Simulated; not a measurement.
# MgF2 (P4_2/mnm):V_Mg, thermodynamic levels from a 72-atom cell

Charge states of V_Mg in MgF2 (P4_2/mnm), set against the band edges. Model: a cell of 72 host atoms with 1 Mg taken out.

Main program and level: unnamed code; place-levels on PBEsol runs: charge-transition levels and formation energies with image-charge correction and potential alignment at the atomic sites; PAW set soft_1.

### Step 1. The starting structure

The cell holds 71 atoms: 23 Mg and 48 F. Cell: a = 9.557 Å, b = 9.557 Å, c = 9.467 Å, α = 90.0°, β = 90.0°, γ = 90.0°. It derives from MgF2 (space group P4_2/mnm). Nearest the centre at fractional (0.500, 0.500, 0.667): F15 at 2.05 Å, F70 at 2.05 Å, F48 at 2.06 Å, F28 at 2.06 Å, F54 at 2.06 Å, F34 at 2.06 Å, Mg62 at 3.16 Å, Mg56 at 3.16 Å.

Screening for the image-charge correction: ε∞ = (2.03, 2.03, 2.06), ε0 = (5.73, 5.73, 4.84), from a response run on this crystal (DFPT, PBEsol) at that run's own cell.

The relaxed host is scaled by +3.0 % along all axes; the dielectric constants are those of the unstrained host.

The cell's shortest repeat is 9.5 Å.

### Step 2. Charge states

A transition level is the Fermi level at which two charge states cost the same, so each charge needs its own total energy, at its own relaxed structure.

Each atom starts 0.05 Å or so off its site in a random direction: a symmetric start keeps its symmetry, and would miss off-centre moves and Jahn–Teller distortions. Forces are taken at one point at (¼, ¼, ¼). The cell holds 2 electrons more than the neutral one, with a uniform background that keeps it neutral on the whole.

The sampling was tested on the host first: at the k-points planned (1x1x1 shifted 0.25 0.25 0.25) its energy lies 0.000 eV an atom from the dense-mesh value, under the bound of 0.02 eV set for this test; that bounds the host's error, not the defect's.

One of the inputs; charge, spin and start change from state to state.

qm2.relax/input.yaml reads:

```yaml
crystal:
  lattice:
    - [9.55709935, 0.0, 0.0]
    - [0.0, 9.55709935, 0.0]
    - [0.0, 0.0, 9.46665126]
  atoms:
    - { symbol: Mg, position: [0.25, 0.25, 0.16666667] }
    - { symbol: Mg, position: [0.0, 0.0, 0.0] }
[... 4 atom lines left out ...]
    - { symbol: Mg, position: [0.25, 0.25, 0.5] }
[... 5 atom lines left out ...]
    - { symbol: Mg, position: [0.25, 0.25, 0.83333333] }
[... 1 atom line left out ...]
    - { symbol: F, position: [0.34826869, 0.34826869, 0.66666667] }
[... 9 atom lines left out ...]
    - { symbol: Mg, position: [0.25, 0.75, 0.5] }
[... 2 atom lines left out ...]
    - { symbol: F, position: [0.40173131, 0.59826869, 0.5] }
[... 2 atom lines left out ...]
    - { symbol: Mg, position: [0.25, 0.75, 0.83333333] }
[... 1 atom line left out ...]
    - { symbol: F, position: [0.34826869, 0.84826869, 0.66666667] }
    - { symbol: F, position: [0.40173131, 0.59826869, 0.83333333] }
    - { symbol: F, position: [0.15173131, 0.65173131, 0.66666667] }
[... 7 atom lines left out ...]
    - { symbol: Mg, position: [0.75, 0.25, 0.5] }
[... 4 atom lines left out ...]
    - { symbol: F, position: [0.59826869, 0.40173131, 0.5] }
    - { symbol: Mg, position: [0.75, 0.25, 0.83333333] }
[... 1 atom line left out ...]
    - { symbol: F, position: [0.84826869, 0.34826869, 0.66666667] }
[... 1 atom line left out ...]
    - { symbol: F, position: [0.65173131, 0.15173131, 0.66666667] }
    - { symbol: F, position: [0.59826869, 0.40173131, 0.83333333] }
[... 1 atom line left out ...]
    - { symbol: Mg, position: [0.5, 0.5, 0.0] }
[... 4 atom lines left out ...]
    - { symbol: Mg, position: [0.75, 0.75, 0.5] }
    - { symbol: Mg, position: [0.5, 0.5, 0.33333333] }
[... 4 atom lines left out ...]
    - { symbol: Mg, position: [0.75, 0.75, 0.83333333] }
[... 2 atom lines left out ...]
    - { symbol: F, position: [0.65173131, 0.65173131, 0.66666667] }
    - { symbol: F, position: [0.59826869, 0.90173131, 0.83333333] }
  host:
    repeats: [2, 2, 3]
    atoms:
      - { symbol: Mg, position: [0.5, 0.5, 0.5] }
      - { symbol: Mg, position: [0.0, 0.0, 0.0] }
      - { symbol: F, position: [0.69653738, 0.69653738, 0.0] }
      - { symbol: F, position: [0.80346262, 0.19653738, 0.5] }
      - { symbol: F, position: [0.30346262, 0.30346262, 0.0] }
      - { symbol: F, position: [0.19653738, 0.80346262, 0.5] }
total_charge: -2
basis:
  ecutwfc: 420
  xc_grid: 2
hamiltonian:
  xc: pbesol
  pseudopotentials: { kind: paw, paw: { folder: soft_1 }, xc_functional: pbe }
kpoints:
  mp_grid: { grid: [1, 1, 1], shift: [0.25, 0.25, 0.25] }
scf:
  occupations: { method: fixed }
  max_iter: 80
output:
  forces: true
  charged_corrections:
    epsilon: [2.03, 2.03, 2.06]
    static_epsilon: [5.73, 5.73, 4.84]
    defect_position: [0.5, 0.5, 0.666667]
relax:
  f_tol: 0.02
  max_steps: 80
  random_displacement: { amplitude: 0.05, seed: 100 }
checkpoint:
  write: "../qm2.relax.run"
  compress: false
  write_wavefunctions: true
  write_every: 100000
```

Run with:

```
> dft run input.yaml --threads 8 --pin off --max-ram 15073MiB --backend cpu --events-out ev --progress --plain --runs-dir out
```

Defect states can disperse in a cell of this size, so the energy is taken again at a 2×2×2 shifted mesh, on the relaxed structure.

The run of this state that the levels use, under PBEsol:

qm2.point/input.yaml reads:

```yaml
crystal:
  checkpoint: "../qm2.relax.run"
  host: checkpoint
total_charge: -2
basis:
  ecutwfc: 420
  xc_grid: 2
hamiltonian:
  xc: pbesol
  pseudopotentials: { kind: paw, paw: { folder: soft_1 }, xc_functional: pbe }
kpoints:
  mp_grid: { grid: [2, 2, 2], shift: [0.5, 0.5, 0.5] }
scf:
  occupations: { method: fermi_dirac, width: 0.01 }
  max_iter: 80
output:
  forces: true
  eigenvalues: true
  charged_corrections:
    epsilon: [2.03, 2.03, 2.06]
    static_epsilon: [5.73, 5.73, 4.84]
    defect_position: [0.5, 0.5, 0.666667]
  eigenstates: { localisation: true }
  populations: true
checkpoint:
  read: "../qm2.relax.run"
  write: "../qm2.point.run"
  compress: false
  write_wavefunctions: false
  write_every: 100000
```

Relaxations under PBEsol at one point at (¼, ¼, ¼); times on 8 threads of Arm Neoverse V2, shared host:

| charge | moment (μB) | occupations | outcome | steps | largest displacement against the far atoms (Å) | time |
| --- | --- | --- | --- | --- | --- | --- |
| −2 | 0 | fixed | converged | 5 | 0.36 | 34 s |
| −1 | 1 | fixed | converged | 5 | 0.35 | 3 min |
| 0 | 0 | fixed | not converged | - | - | 34 s |
| 0 | 0 | fermi-dirac | converged | 6 | 0.35 | 84 s |
| +1 | 1 | fixed | converged | 8 | 0.37 | 5.8 min |
| 0 | 2 | fixed | converged | 7 | 0.35 | 4.2 min |

Single points under PBEsol at a 2×2×2 shifted mesh; times on 8 threads of Arm Neoverse V2, shared host:

| charge | moment (μB) | occupations | outcome | time |
| --- | --- | --- | --- | --- |
| −2 | 0 | fermi-dirac | converged | 44 s |
| −1 | 1 | fermi-dirac | converged | 4.5 min |
| 0 | 0 | fermi-dirac | converged | 70 s |
| +1 | 1 | fermi-dirac | converged | 4.4 min |
| 0 | 2 | fermi-dirac | converged | 3.9 min |

Distances (Å) from the ideal centre to the nearest atoms after relaxation with PBEsol:

| charge | moment (μB) | 1. | 2. | 3. | 4. | 5. | 6. |
| --- | --- | --- | --- | --- | --- | --- | --- |
| −2 | 0 | F 2.28 | F 2.28 | F 2.41 | F 2.42 | F 2.42 | F 2.42 |
| −1 | 1 | F 2.24 | F 2.25 | F 2.40 | F 2.41 | F 2.41 | F 2.41 |
| 0 | 0 | F 2.24 | F 2.25 | F 2.40 | F 2.40 | F 2.40 | F 2.40 |
| 0 | 2 | F 2.22 | F 2.22 | F 2.40 | F 2.40 | F 2.41 | F 2.41 |
| +1 | 1 | F 2.21 | F 2.24 | F 2.39 | F 2.41 | F 2.42 | F 2.42 |

### Step 3. place-levels, PBEsol

A charged cell interacts with its images and the background, and its potential has another zero than the host's. place-levels removes the first by a point-charge model, screened by the static dielectric constant since the ions have relaxed around the charge, and the second by comparing potentials at atoms far from the defect.

The host is a run of the defect-free crystal in the same cutoffs, grids and k-points, so that basis and sampling errors cancel in part in the differences. Its band edges come from a run of the primitive cell that searches the zone for them. The host is run in a cell of 18 atoms on a matching mesh. Chemical potentials are energies per atom of Mg (hcp), run with the same functional and cutoff.

levels.point.yaml reads:

```yaml
host:
  run: host.point.run
  levels_from: { run: edges.point.run }
states: [qm2.point.run, qm1_M1.point.run, q0.point.run, qp1_M1.point.run, q0_M2.point.run]
geometry_from:
  qm2.point.run: qm2.relax.run
  qm1_M1.point.run: qm1_M1.relax.run
  q0.point.run: q0.relax_smeared.run
  qp1_M1.point.run: qp1_M1.relax.run
  q0_M2.point.run: q0_M2.relax.run
  host.point.run: host.relax.run
chemical_potentials:
  Mg:
    energy: -1912.054729
    dataset: "<sha256 of the dataset>"
epsilon: [2.03, 2.03, 2.06]
static_epsilon: [5.73, 5.73, 4.84]
vertical:
  - { from: qm2.point.run, to: qm2.point_neutral.run }
  - { from: qm1_M1.point.run, to: qm1_M1.point_neutral.run }
  - { from: qp1_M1.point.run, to: qp1_M1.point_neutral.run }
```

Run with:

```
> dft place-levels levels.point.yaml -- --threads 8 --pin off --max-ram 15073MiB
```

Numbers of over 12 decimals in the logs are rounded to 6 here.

What it wrote:

```text
[... repeated set-up lines and file paths are left out, and long positions are rounded to six places ...]
(+1/0) 0.016 eV beneath the valence edge (-0.294 eV without the band-filling correction), in the valence band
(0/-1) 0.414 eV above the valence edge, 5.915 eV under the conduction edge
(-1/-2) 1.402 eV above the valence edge, 4.928 eV under the conduction edge
formation energy of charge +1: +12.797 eV with the Fermi level at the valence edge
formation energy of charge 0: +12.781 eV with the Fermi level at the valence edge
formation energy of charge -1: +13.196 eV with the Fermi level at the valence edge
formation energy of charge -2: +14.597 eV with the Fermi level at the valence edge
vertical -2 to 0: no energy, since no alignment is typed
  the change from vertical[0].from (qm2.point.run) to vertical[0].to (qm2.point_neutral.run): by its potential at epsilon [2.03, 2.03, 2.06] it stands at 0.500 0.500 0.667, with an rms radius of about 5.1 Å (2.7 2.7 3.3 Å across the planes of the cell's [...]
vertical -1 to 0: no energy, since no alignment is typed
  the change from vertical[1].from (qm1_M1.point.run) to vertical[1].to (qm1_M1.point_neutral.run): by its potential at epsilon [2.03, 2.03, 2.06] it is spread over the cell along a vector, with an rms radius of about 6.6 Å (3.4 3.4 4.6 Å across the planes of [...]
vertical +1 to 0: no energy, since no alignment is typed
  the change from vertical[2].from (qp1_M1.point.run) to vertical[2].to (qp1_M1.point_neutral.run): by its spins about the atoms it stands at 0.533 0.681 0.392, with an rms radius of about 2.5 Å (1.9 0.3 1.7 Å across the planes of the cell's vectors); [...]
  edges by pbesol of host.levels_from (edges.point.run), its mesh sampled to repeats of 28.40 Å (the valence edge +0.086 eV and the conduction edge -0.556 eV from those of the host's own run), gap 6.330 eV; the host is sampled to repeats of 26.90 Å
  the defect's cells are sampled to repeats of 26.90 Å, like sampling
  charge +1: -82505.2688 eV with its correction of -0.151 eV, at epsilon [5.73, 5.73, 4.84], aligned at sites: -0.5463 eV, mean over 37 atomic sites at or beyond 4.73 Å from the defect at [0.5000, 0.5000, 0.6667], with +0.000000 for the charge's moments and [...]
  states[3] (qp1_M1.point.run): levels filled in part (TS 0.009 eV): its energy is of no whole electron's
  charge 0: +0.000 eV for its dipole among its images, +0.000 omitted
  states[4] (q0_M2.point.run): levels filled in part (TS 0.008 eV): its energy is of no whole electron's
  charge -1: -82502.3531 eV with its correction of +0.660 eV, at epsilon [5.73, 5.73, 4.84], aligned at sites: -0.2646 eV, mean over 37 atomic sites at or beyond 4.73 Å from the defect at [0.5000, 0.5000, 0.6667], with -0.019166 for the charge's moments and [...]
  states[1] (qm1_M1.point.run): levels filled in part (TS 0.012 eV): its energy is of no whole electron's
  charge -2: -82499.5540 eV with its correction of +1.992 eV, at epsilon [5.73, 5.73, 4.84], aligned at sites: -0.2058 eV, mean over 37 atomic sites at or beyond 4.73 Å from the defect at [0.5000, 0.5000, 0.6667], with -0.046397 for the charge's moments and [...]
  charge 0: states[2] (q0.point.run) stands 0.109 eV higher, with a moment of 0.00 μB against 2.00
  states[2] (q0.point.run): levels filled in part (TS 0.023 eV): its energy is of no whole electron's
  of states[3] (qp1_M1.point.run): it parts from the run at its places by a charge that spreads by about 1.9 Å along one vector (1.7 Å or more is wide), by the spins about the atoms, where the cell does not tell a trapped carrier from a band state. [...]
  of states[1] (qm1_M1.point.run): it parts from the run at its places by a charge that spreads by about 4.6 Å along one vector (1.6 Å or more is wide), by its potential at epsilon [2.03, 2.03, 2.06], taken for that of held ions (one typed too small widens [...]
  of states[0] (qm2.point.run): it parts from the run at its places by a charge that spreads by about 3.3 Å along one vector (1.6 Å or more is wide), by its potential at epsilon [2.03, 2.03, 2.06], taken for that of held ions (one typed too small widens it), [...]
  of vertical[0].from (qm2.point.run): it parts from the run at its places by a charge that spreads by about 3.3 Å along one vector (1.6 Å or more is wide), by its potential at epsilon [2.03, 2.03, 2.06], taken for that of held ions (one typed too small [...]
  vertical[0].to (qm2.point_neutral.run): levels filled in part (TS 0.015 eV): its energy is of no whole electron's
  vertical[1].from (qm1_M1.point.run): levels filled in part (TS 0.012 eV): its energy is of no whole electron's
  of vertical[1].from (qm1_M1.point.run): it parts from the run at its places by a charge that spreads by about 4.6 Å along one vector (1.6 Å or more is wide), by its potential at epsilon [2.03, 2.03, 2.06], taken for that of held ions (one typed too small [...]
  vertical[1].to (qm1_M1.point_neutral.run): levels filled in part (TS 0.021 eV): its energy is of no whole electron's
  vertical[2].from (qp1_M1.point.run): levels filled in part (TS 0.009 eV): its energy is of no whole electron's
  of vertical[2].from (qp1_M1.point.run): its displacements don't fall off away from the defect: farther atoms stand 0.012 Å off the host's places. [...]
  vertical[2].to (qp1_M1.point_neutral.run): levels filled in part (TS 0.026 eV): its energy is of no whole electron's
  of vertical[2].to (qp1_M1.point_neutral.run): its displacements don't fall off away from the defect: farther atoms stand 0.012 Å off the host's places. [...]
```

Wall time 0.47 s (8 threads of Arm Neoverse V2, shared host).

Levels between the charges placed, in eV above the valence top:

|  | gap (eV) | (+1/0) | (0/−1) | (−1/−2) |
| --- | --- | --- | --- | --- |
| PBEsol | 6.33 | -0.02 | 0.41 | 1.40 |

Corrections by state:

| charge | moment (μB) | image terms and alignment (eV) | band filling (eV) | ε used | over the lowest of its charge, as the program ranks them, band filling apart (eV) |
| --- | --- | --- | --- | --- | --- |
| +1 | 1.0 | -0.151 | -0.278 | principal values (4.84, 5.73, 5.73) | 0.000 |
| 0 | 2.0 | 0.000 | - | - | 0.000 |
| −1 | 1.0 | 0.660 | - | principal values (4.84, 5.73, 5.73) | 0.000 |
| −2 | 0.0 | 1.992 | - | principal values (4.84, 5.73, 5.73) | 0.000 |
| 0 | 0.0 | 0.000 | - | - | 0.109 |

The charged structures listed were also run neutral, and place-levels reads from each pair, by the potential or the spins, how wide the charge is by which they differ; that can be the carrier of either run.

| charge | rms radius (Å) | spread where it is widest against the cell (Å) | wide from (Å) | reading |
| --- | --- | --- | --- | --- |
| +1 | 2.5 | 1.87 | 1.66 | wide |
| −1 | 6.6 | 4.57 | 1.64 | wide |
| −2 | 5.1 | 3.26 | 1.64 | wide |

The neutral runs of these pairs need not share the spin of the lowest neutral state, and very wide values only mean spread over the cell.

From the program's caveats on the states, each cut to its opening words:

- charge +1 (1 μB): it parts from the run at its places by a charge that spreads by about 1.9 Å along one vector (1.7 Å or more is wide), by the spins about the atoms, where the [...]
- charge +1 (1 μB): a band-filling correction moves a carrier to the host's band edge, which changes its energy by -0.278 eV
- charge +1 (1 μB): its displacements don't fall off away from the defect: farther atoms stand 0.012 Å off the host's places
- charge −1 (1 μB): it parts from the run at its places by a charge that spreads by about 4.6 Å along one vector (1.6 Å or more is wide), by its potential at epsilon [2.03, 2.03, [...]
- charge −2: it parts from the run at its places by a charge that spreads by about 3.3 Å along one vector (1.6 Å or more is wide), by its potential at epsilon [2.03, 2.03, [...]
- charge −2: the far atoms show a dipole or second moment of the defect's charge, for which the correction takes or leaves out 0.093 eV: further moments aren't read, and [...]

The host's formation energy from the elements is -3.506 eV per atom at this strain; it sets how far the chemical potentials can move.

Limit set by the element alone; other compounds of these elements are not counted. Chemical potentials from the elements' reference states: F 0.00 eV, Mg -10.52 eV. Formation energy by charge state (F-rich; gap 6.33 eV):

| charge | at valence top (eV) | at conduction bottom (eV) | correction included (eV) |
| --- | --- | --- | --- |
| +1 | 2.28 | 8.61 | -0.43 |
| 0 | 2.26 | 2.26 | 0.00 |
| −1 | 2.68 | -3.65 | 0.66 |
| −2 | 4.08 | -8.58 | 1.99 |

Fermi level (eV), lowest formation energy (eV) and a bar from the least value:
```
     0.00       2.26 ##############################
     0.57       2.10 ##############################
     1.15       1.53 ############################
     1.72       0.63 #########################
     2.30      -0.52 ######################
     2.87      -1.67 ###################
     3.45      -2.83 ################
     4.03      -3.98 #############
     4.60      -5.13 ##########
     5.18      -6.28 ######
     5.75      -7.43 ###
     6.33      -8.58
```

Limit set by the element alone; other compounds of these elements are not counted. Chemical potentials from the elements' reference states: Mg 0.00 eV, F -5.26 eV. Formation energy by charge state (Mg-rich; gap 6.33 eV):

| charge | at valence top (eV) | at conduction bottom (eV) | correction included (eV) |
| --- | --- | --- | --- |
| +1 | 12.80 | 19.13 | -0.43 |
| 0 | 12.78 | 12.78 | 0.00 |
| −1 | 13.20 | 6.87 | 0.66 |
| −2 | 14.60 | 1.94 | 1.99 |

Fermi level (eV), lowest formation energy (eV) and a bar from the least value:
```
     0.00      12.78 ##############################
     0.57      12.62 ##############################
     1.15      12.05 ############################
     1.72      11.15 #########################
     2.30      10.00 ######################
     2.87       8.85 ###################
     3.45       7.69 ################
     4.03       6.54 #############
     4.60       5.39 ##########
     5.18       4.24 ######
     5.75       3.09 ###
     6.33       1.94
```

### Step 4. Outcome

| Property | Result |
| --- | --- |
| gap of the host | 6.33 eV (PBEsol) |
| level (plus 1/0) | 0.02 eV below the valence top (-0.29 eV above the valence top without the band-filling term) |
| level (0/minus 1) | 0.41 eV above the valence top |
| level (minus 1/minus 2) | 1.40 eV above the valence top |
| lowest of the charges placed, just above the valence top (0.02 eV) | 0 |
| lowest of the charges placed, just below the conduction bottom (0.02 eV) | −2 |
| lowest formation energy at mid-gap of the charges run, F-rich | -2.25 eV |
| lowest formation energy at mid-gap of the charges run, Mg-rich | 8.27 eV |

**Reading.** Of the charges placed (−2, −1, 0 and +1), the lowest changes at 0.41 eV (0/−1) and 1.40 eV (−1/−2) above the valence top, in a gap of 6.33 eV. (0/−1) lies nearer to a band edge than the share of the finite-size correction in it (0.66 eV), and that correction holds for a localised charge alone. Charges below −2 were not placed, so these runs say nothing of levels that involve them. States placed: +1 at 1 μB; 0 at 2 μB and 0 μB; −1 at 1 μB; −2 at 0 μB. Other spin states or structures, where not listed, weren't placed. The program finds carriers beyond a band edge of the host and adds a band-filling term at charge +1 (-0.28 eV); steps to such a charge show no bound level, and a defect level inside a band would be read the same way. Corrections reach 2.0 eV, so the cell is small for these charges and their levels are rough. Keep in mind: PBEsol makes the gap too small and tends to spread out bound carriers; where a gas molecule sets a chemical potential or the host's formation energy, its binding is uncorrected.

[Logs are printed without paths, hosts, clocks, repeated set-up lines and the standing remarks that a program may print on its own settings, such as how far it seeks lower states.]

[Hosts, paths, dates, database ids (printed as entryN), source tags and the programs' standing remarks are cut or masked in the printed files.]

[Where a table of states has a column of steps, it counts the stored structures, which are thinned; the runs took as many ionic steps or more.]

[A defect's name tells the site on which it was built; relaxed atoms can leave that site.]

[For some hosts the program warned that the k-mesh of the response run may be too coarse for force constants and the static dielectric constant; such warnings are not shown here.]
